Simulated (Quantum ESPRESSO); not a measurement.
# The (110) face of fcc Al (12-atom slab): surface electronic structure, part 8 of 8

How far below the vacuum do the levels of the (110) face of fcc Al (12-atom slab) lie, and where along the normal do they sit?

Measurements to set the runs against:
- Work function, clean Al(110): 4.28 eV (quoted literature experimental value). Quoted in “Microstructure, Corrosion and Mechanical Properties of TiC Particles/Al-5Mg Composite Fillers for Tungsten Arc Welding of 5083 Aluminum Alloy”, 2019, pmc:6766326.

Quantum ESPRESSO 7.5; DFT, PBEsol, plane waves, ultrasoft GBRV pseudopotentials, scalar-relativistic.

So far. Step 6 (Projected DOS and spectra): At the Fermi level the DOS is 5.73 states/eV a cell, and on the broadened curves Al 3p holds 63 % of the total there.

### Step 10. Projected DOS and spectra

Level of this step: DFT, PBEsol, plane waves, ultrasoft GBRV pseudopotentials, scalar-relativistic; changed: degauss = 0.1029 (Quantum ESPRESSO).

projwfc.x splits the states by atom and shell, which the spectra need, since each shell has its own cross section.

projwfc.in

```
&projwfc
  prefix = 'pes'
  outdir = './tmp'
  filpdos = 'pes'
  ngauss = 0
  degauss = 0.01102
  DeltaE = 0.05
  Emin = -28.16
  Emax = 13.84
/
```

Run with:

```
OMP_NUM_THREADS=1 mpirun -n 4 projwfc.x -in projwfc.in > projwfc.out
```

What it wrote:

```text
[banner, memory and clock lines left out]
Program PROJWFC v.7.5 starts

          URL

     ./tmp/pes.save/

     IMPORTANT: XC functional enforced from input :
     Exchange-correlation= PBESOL
                           (   1   4  10   8   0   0   0)
     Any further DFT definition will be discarded
     Please, verify this is what you really want

     Gaussian broadening (read from input): ngauss,degauss=   0    0.011020

     Calling projwave ....
     one sub-group per band group will be used

     linear algebra parallelized on   4 procs

  Problem Sizes
  natomwfc =           48
  nx       =           24
  nbnd     =           31
  nkstot   =           48
  npwx     =         2749
  nkb      =          108

     Atomic states used for projection
     (read from pseudopotential files):

     state #   1: atom   1 (Al ), wfc  1 (l=0 m= 1)
     state #   2: atom   1 (Al ), wfc  2 (l=1 m= 1)
     state #   3: atom   1 (Al ), wfc  2 (l=1 m= 2)
     state #   4: atom   1 (Al ), wfc  2 (l=1 m= 3)
     state #   5: atom   2 (Al ), wfc  1 (l=0 m= 1)
     state #   6: atom   2 (Al ), wfc  2 (l=1 m= 1)
     state #   7: atom   2 (Al ), wfc  2 (l=1 m= 2)
     state #   8: atom   2 (Al ), wfc  2 (l=1 m= 3)
     state #   9: atom   3 (Al ), wfc  1 (l=0 m= 1)
     state #  10: atom   3 (Al ), wfc  2 (l=1 m= 1)
     state #  11: atom   3 (Al ), wfc  2 (l=1 m= 2)
     state #  12: atom   3 (Al ), wfc  2 (l=1 m= 3)
     state #  13: atom   4 (Al ), wfc  1 (l=0 m= 1)
     state #  14: atom   4 (Al ), wfc  2 (l=1 m= 1)
     state #  15: atom   4 (Al ), wfc  2 (l=1 m= 2)
     state #  16: atom   4 (Al ), wfc  2 (l=1 m= 3)
[...]
state #  41: atom  11 (Al ), wfc  1 (l=0 m= 1)
     state #  42: atom  11 (Al ), wfc  2 (l=1 m= 1)
     state #  43: atom  11 (Al ), wfc  2 (l=1 m= 2)
     state #  44: atom  11 (Al ), wfc  2 (l=1 m= 3)
     state #  45: atom  12 (Al ), wfc  1 (l=0 m= 1)
     state #  46: atom  12 (Al ), wfc  2 (l=1 m= 1)
     state #  47: atom  12 (Al ), wfc  2 (l=1 m= 2)
     state #  48: atom  12 (Al ), wfc  2 (l=1 m= 3)

 k =   0.0000000000  0.0000000000  0.0000000000
==== e(   1) =    -9.06891 eV ====
     psi = 0.137*[#  21]+0.137*[#  25]+0.121*[#  17]+0.121*[#  29]+0.093*[#  13]
          +0.093*[#  33]+0.064*[#   9]+0.064*[#  37]+0.032*[#   5]+0.032*[#  41]
          +0.015*[#   1]+0.015*[#  45]+0.010*[#   6]+0.010*[#  42]+0.009*[#   2]
          +0.009*[#  46]+0.008*[#  10]+0.008*[#  38]+0.005*[#  14]+0.005*[#  34]
          +0.002*[#  18]+0.002*[#  30]
    |psi|^2 = 0.994
==== e(   2) =    -8.74085 eV ====
     psi = 0.112*[#   9]+0.112*[#  37]+0.096*[#  13]+0.096*[#  33]+0.079*[#   5]
          +0.079*[#  41]+0.048*[#  22]+0.048*[#  26]+0.047*[#  17]+0.047*[#  29]
          +0.039*[#   1]+0.039*[#  45]+0.030*[#  18]+0.030*[#  30]+0.021*[#   2]
          +0.021*[#  46]+0.012*[#   6]+0.012*[#  42]+0.007*[#  14]+0.007*[#  34]
          +0.006*[#  21]+0.006*[#  25]
    |psi|^2 = 0.994
==== e(   3) =    -8.20157 eV ====
     psi = 0.089*[#   5]+0.089*[#  41]+0.073*[#  14]+0.073*[#  34]+0.068*[#  21]
          +0.068*[#  25]+0.064*[#  18]+0.064*[#  30]+0.063*[#   9]+0.063*[#  37]
          +0.056*[#   1]+0.056*[#  45]+0.028*[#  10]+0.028*[#  38]+0.022*[#   2]
          +0.022*[#  46]+0.015*[#  17]+0.015*[#  29]+0.010*[#  22]+0.010*[#  26]
          +0.007*[#  13]+0.007*[#  33]
    |psi|^2 = 0.994
==== e(   4) =    -7.41287 eV ====
     psi = 0.099*[#  10]+0.099*[#  38]+0.072*[#  22]+0.072*[#  26]+0.071*[#   5]
          +0.071*[#  41]+0.065*[#   1]+0.065*[#  45]+0.062*[#  17]+0.062*[#  29]
          +0.059*[#  14]+0.059*[#  34]+0.024*[#  13]+0.024*[#  33]+0.014*[#  21]
          +0.014*[#  25]+0.014*[#   2]+0.014*[#  46]+0.010*[#   6]+0.010*[#  42]
          +0.007*[#   9]+0.007*[#  37]
    |psi|^2 = 0.994
==== e(   5) =    -6.42896 eV ====
     psi = 0.102*[#  10]+0.102*[#  38]+0.094*[#  18]+0.094*[#  30]+0.071*[#   1]
          +0.071*[#  45]+0.054*[#  13]+0.054*[#  33]+0.049*[#   6]+0.049*[#  42]
          +0.042*[#   5]+0.042*[#  41]+0.037*[#  21]+0.037*[#  25]+0.034*[#  22]
          +0.034*[#  26]+0.006*[#   9]+0.006*[#  37]+0.004*[#   2]+0.004*[#  46]
          +0.004*[#  17]+0.004*[#  29]
    |psi|^2 = 0.994
==== e(   6) =    -5.19061 eV ====
     psi = 0.096*[#   6]+0.096*[#  42]+0.077*[#   1]+0.077*[#  45]+0.072*[#  14]
          +0.072*[#  34]+0.062*[#  22]+0.062*[#  26]+0.040*[#  18]+0.040*[#  30]
[...]
+0.014*[#   5]+0.014*[#  41]
    |psi|^2 = 0.995
==== e(   7) =    -3.77774 eV ====
     psi = 0.123*[#   6]+0.123*[#  42]+0.090*[#  14]+0.090*[#  34]+0.087*[#   1]
[...]
+0.003*[#  10]+0.003*[#  38]
    |psi|^2 = 0.994
==== e(   8) =    -2.32362 eV ====
     psi = 0.100*[#  18]+0.100*[#  30]+0.096*[#   6]+0.096*[#  42]+0.087*[#   1]
[...]
+0.004*[#  14]+0.004*[#  34]+0.001*[#  17]+0.001*[#  29]
    |psi|^2 = 0.990
==== e(   9) =    -0.88737 eV ====
     psi = 0.154*[#  23]+0.154*[#  27]+0.134*[#  19]+0.134*[#  31]+0.103*[#  15]
[...]
+0.008*[#   3]+0.008*[#  47]
    |psi|^2 = 0.998
==== e(  10) =    -0.81051 eV ====
     psi = 0.104*[#   2]+0.104*[#  46]+0.081*[#  22]+0.081*[#  26]+0.077*[#  10]
[...]
+0.006*[#  21]+0.006*[#  25]+0.002*[#  18]+0.002*[#  30]
    |psi|^2 = 0.982
==== e(  11) =    -0.58721 eV ====
     psi = 0.154*[#  11]+0.154*[#  39]+0.136*[#  15]+0.136*[#  35]+0.104*[#   7]
[...]
+0.009*[#  23]+0.009*[#  27]
    |psi|^2 = 0.996
==== e(  12) =    -0.09349 eV ====
     psi = 0.152*[#   7]+0.152*[#  43]+0.137*[#  23]+0.137*[#  27]+0.109*[#  11]
[...]
+0.011*[#  15]+0.011*[#  35]
    |psi|^2 = 0.994
==== e(  13) =     0.45045 eV ====
     psi = 0.112*[#  21]+0.112*[#  25]+0.102*[#  17]+0.102*[#  29]+0.088*[#  13]
[...]
+0.001*[#  22]+0.001*[#  26]
    |psi|^2 = 0.877
==== e(  14) =     0.63750 eV ====
     psi = 0.156*[#  19]+0.156*[#  31]+0.145*[#   7]+0.145*[#  43]+0.083*[#   3]
[...]
+0.011*[#  11]+0.011*[#  39]
    |psi|^2 = 0.989
==== e(  15) =     0.74796 eV ====
     psi = 0.188*[#   2]+0.188*[#  46]+0.101*[#  14]+0.101*[#  34]+0.081*[#  18]
[...]
+0.003*[#  13]+0.003*[#  33]+0.003*[#   6]+0.003*[#  42]
    |psi|^2 = 0.963
==== e(  16) =     0.79918 eV ====
     psi = 0.117*[#  13]+0.117*[#  33]+0.109*[#   9]+0.109*[#  37]+0.079*[#   5]
[...]
+0.003*[#   6]+0.003*[#  42]
    |psi|^2 = 0.880
[...]
+0.003*[#  22]+0.003*[#  26]
[...]
+0.012*[#  19]+0.012*[#  31]
[...]
+0.010*[#  14]+0.010*[#  34]+0.009*[#  13]+0.009*[#  33]
[...]
+0.001*[#  10]+0.001*[#  38]
[...]
+0.012*[#  14]+0.012*[#  34]+0.007*[#  18]+0.007*[#  30]
[...]
+0.003*[#  45]+0.001*[#  21]+0.001*[#  25]
[...]
+0.006*[#   5]+0.006*[#  41]+0.004*[#  10]+0.004*[#  38]
[...]
k =   0.0000000000  0.1010152234  0.0000000000
[...]
+0.002*[#  18]+0.002*[#  30]+0.001*[#   4]+0.001*[#  48]
[...]
+0.002*[#  20]+0.002*[#  32]+0.002*[#  40]
[...]
+0.002*[#  30]+0.001*[#  20]+0.001*[#  32]
[...]
+0.002*[#  33]+0.002*[#  24]+0.002*[#  28]
[...]
+0.002*[#  44]
[...]
+0.003*[#  44]
[...]
+0.003*[#  37]+0.001*[#  24]+0.001*[#  28]
[...]
+0.001*[#  34]
[...]
k =   0.0000000000  0.2020304467  0.0000000000
[...]
+0.004*[#  34]+0.004*[#  48]+0.002*[#  18]+0.002*[#  30]
[...]
+0.005*[#  21]+0.005*[#  25]+0.002*[#  24]+0.002*[#  28]
[...]
+0.001*[#  42]
[...]
+0.004*[#  24]+0.004*[#  28]+0.002*[#  12]+0.002*[#  40]
[...]
+0.002*[#  12]+0.002*[#  40]+0.001*[#  20]+0.001*[#  32]
[...]
+0.003*[#   8]+0.003*[#  16]+0.003*[#  36]+0.003*[#  44]
[...]
+0.002*[#  18]+0.002*[#  30]+0.001*[#  12]+0.001*[#  40]
[...]
+0.002*[#  42]+0.002*[#  48]+0.001*[#  22]+0.001*[#  26]
[...]
+0.002*[#  13]+0.002*[#  33]+0.002*[#   8]+0.002*[#  44]
[...]
+0.002*[#  24]+0.002*[#  28]+0.002*[#   4]+0.002*[#  48]
[...]
+0.001*[#  29]
[...]
+0.011*[#  38]
[...]
+0.002*[#  33]
[...]
k =   0.0000000000  0.3030456701  0.0000000000
[...]
+0.001*[#  42]
[...]
+0.002*[#  40]
[...]
+0.001*[#  28]
[...]
+0.001*[#  40]
[...]
k =   0.0000000000  0.4040608935  0.0000000000
[...]
+0.002*[#  42]
[...]
+0.001*[#  29]
[...]
+0.003*[#  33]
[...]
+0.003*[#  44]
[...]
k =   0.0000000000  0.5050761168  0.0000000000
[...]
+0.002*[#  42]
[...]
+0.002*[#  38]+0.001*[#   6]+0.001*[#  42]
[...]
+0.005*[#  29]+0.002*[#   6]+0.002*[#  42]
[...]
+0.002*[#  40]+0.002*[#  16]+0.002*[#  36]
[...]
+0.002*[#  13]+0.002*[#  33]+0.002*[#  44]
[...]
+0.001*[#  38]
[...]
k =   0.0000000000  0.6060913402  0.0000000000
[...]
+0.001*[#  42]
[...]
+0.001*[#  34]
[...]
+0.004*[#  13]+0.004*[#  33]+0.003*[#  17]+0.003*[#  29]
[...]
+0.007*[#  13]+0.007*[#  33]+0.004*[#   8]+0.004*[#  44]
[...]
+0.013*[#  40]+0.005*[#  21]+0.005*[#  25]+
[... cut ...]
[...]
+0.002*[#  46]+0.002*[#   7]+0.002*[#  43]
[...]
+0.002*[#  46]+0.002*[#   7]+0.002*[#  43]
[...]
+0.001*[#  20]+0.001*[#  32]
[...]
+0.003*[#  22]+0.003*[#  26]+0.001*[#   6]+0.001*[#  42]
[...]
+0.003*[#  22]+0.003*[#  26]+0.001*[#   6]+0.001*[#  42]
[...]
+0.002*[#  31]+0.002*[#  39]
[...]
+0.002*[#  31]+0.002*[#  39]
[...]
+0.005*[#  17]+0.005*[#  29]+0.002*[#  11]+0.002*[#  39]
[...]
+0.005*[#  17]+0.005*[#  29]+0.002*[#  11]+0.002*[#  39]
[...]
+0.002*[#  46]+0.001*[#  13]+0.001*[#  33]
[...]
+0.002*[#  46]+0.001*[#  13]+0.001*[#  33]
[...]
+0.002*[#   7]+0.002*[#  43]
    |psi|^2 = 0.852
==== e(  30) =     5.90724 eV ====
     psi = 0.095*[#  17]+0.095*[#  29]+0.062*[#   2]+0.062*[#  46]+0.054*[#  13]
[...]
+0.002*[#   7]+0.002*[#  43]
    |psi|^2 = 0.852
==== e(  31) =     6.43279 eV ====
     psi = 0.052*[#  16]+0.052*[#  36]+0.047*[#   5]+0.047*[#  41]+0.042*[#   8]
[...]
+0.001*[#  17]+0.001*[#  29]
    |psi|^2 = 0.865

 k =  -0.5000000000  0.4040608935  0.0000000000
==== e(   1) =    -5.38798 eV ====
     psi = 0.064*[#  23]+0.064*[#  27]+0.053*[#  15]+0.053*[#  35]+0.051*[#  17]
[...]
+0.002*[#  10]+0.001*[#  14]+0.001*[#  34]+0.002*[#  38]
    |psi|^2 = 0.995
==== e(   2) =    -5.38798 eV ====
     psi = 0.064*[#  23]+0.064*[#  27]+0.053*[#  15]+0.053*[#  35]+0.051*[#  17]
[...]
+0.002*[#  10]+0.001*[#  14]+0.001*[#  34]+0.002*[#  38]
    |psi|^2 = 0.995
==== e(   3) =    -5.06850 eV ====
     psi = 0.055*[#  11]+0.055*[#  39]+0.051*[#  13]+0.051*[#  33]+0.049*[#   9]
[...]
+0.006*[#   6]+0.006*[#  42]
    |psi|^2 = 0.995
==== e(   4) =    -5.06850 eV ====
     psi = 0.055*[#  11]+0.055*[#  39]+0.051*[#  13]+0.051*[#  33]+0.049*[#   9]
[...]
+0.006*[#   6]+0.006*[#  42]
    |psi|^2 = 0.995
==== e(   5) =    -4.54183 eV ====
     psi = 0.052*[#  23]+0.052*[#  27]+0.049*[#   7]+0.049*[#  43]+0.048*[#  11]
[...]
+0.003*[#  31]
    |psi|^2 = 0.995
==== e(   6) =    -4.54183 eV ====
     psi = 0.052*[#  23]+0.052*[#  27]+0.049*[#   7]+0.049*[#  43]+0.048*[#  11]
          +0.048*[#  39]+0.044*[#   5]+0.044*[#  41]+0.033*[#  21]+0.033*[#  25]
          +0.031*[#   8]+0.031*[#  44]+0.025*[#   1]+0.025*[#  45]+0.023*[#   9]
          +0.023*[#  37]+0.022*[#  24]+0.022*[#  28]+0.021*[#  17]+0.021*[#  29]
          +0.018*[#  14]+0.018*[#  34]+0.017*[#   3]+0.017*[#  47]+0.016*[#   4]
          +0.016*[#  48]+0.015*[#  12]+0.015*[#  40]+0.014*[#  18]+0.014*[#  30]
          +0.014*[#  20]+0.014*[#  32]+0.013*[#  10]+0.013*[#  38]+0.012*[#  13]
          +0.012*[#  33]+0.008*[#  16]+0.008*[#  36]+0.008*[#  22]+0.008*[#  26]
          +0.008*[#   2]+0.008*[#  46]+0.003*[#   6]+0.003*[#  42]+0.003*[#  19]
          +0
```

Run time: 2.5 s. Hardware: 4 MPI ranks of Arm Neoverse V1, shared host; 10 s of CPU time.

The run finished. A setting was moved off its sound value on purpose, so it serves as a test and not as the result.

The fault put into the input: a smearing of electronvolts (degauss = 0.1029).

Side by side:

| quantity | this run | sound run | difference |
| --- | --- | --- | --- |
| share of occupied states in no projected shell (of the occupied states in the window) | 0.0149 | 0.0152 | -3.0e-4 |
| DOS at the Fermi level (states/eV/cell) | 5.2271 | 5.7252 | -0.498 |

### Step 11. Results

| Quantity | Value |
| --- | --- |
| work function | 4.09 eV |

In words: The Fermi level of the (110) face of fcc Al (12-atom slab) lies 4.09 eV below the vacuum. No level with weight over 0.3 between −3.0 and 2.5 eV at the labelled points has over 36 % of its weight in the top region and under 6 % in the middle, the test used here for a surface state; levels near these limits can still be surface states of a thicker slab. At 21.2 eV the valence spectrum has its highest listed peaks within 10.8 eV at 0.9 eV (Al 3p), 1.5 eV (Al 3p), 2.2 eV (Al 3p), 2.8 eV (Al 3p) and 3.6 eV (Al 3p). At 1486.7 eV the valence spectrum has its highest listed peaks within 11.1 eV at 0.3 eV (Al 3s), 0.9 eV (Al 3s), 2.2 eV (Al 3s), 2.8 eV (Al 3s) and 3.6 eV (Al 3s). The shell named is the one with most of the intensity, cross sections included, not always the one with most states there. In the main run, from 1486.7 eV towards hard X-rays the Al 3s share grows by 13 points, as its cross section falls more slowly with photon energy than those of the shells it gains on. Against experiment, the work function is 4.09 eV here and 4.28 eV measured (quoted in “Microstructure, Corrosion and Mechanical Properties of TiC Particles/Al-5Mg Composite Fillers for Tungsten Arc Welding of 5083 Aluminum Alloy”, 2019, pmc:6766326), 0.19 eV lower in the calculation.

[Logs are printed without paths, hosts, clocks, repeated set-up lines and the standing remarks that a program may print on its own settings, such as how far it seeks lower states.]

[Hosts, paths, dates, database ids (printed as entryN), source tags and the programs' standing remarks are cut or masked in the printed files.]

[Maps of the electrostatic potential energy from the unnamed code leave out the sawtooth potential of an applied field or a dipole correction, so their vacuum need not be flat; work functions include it.]
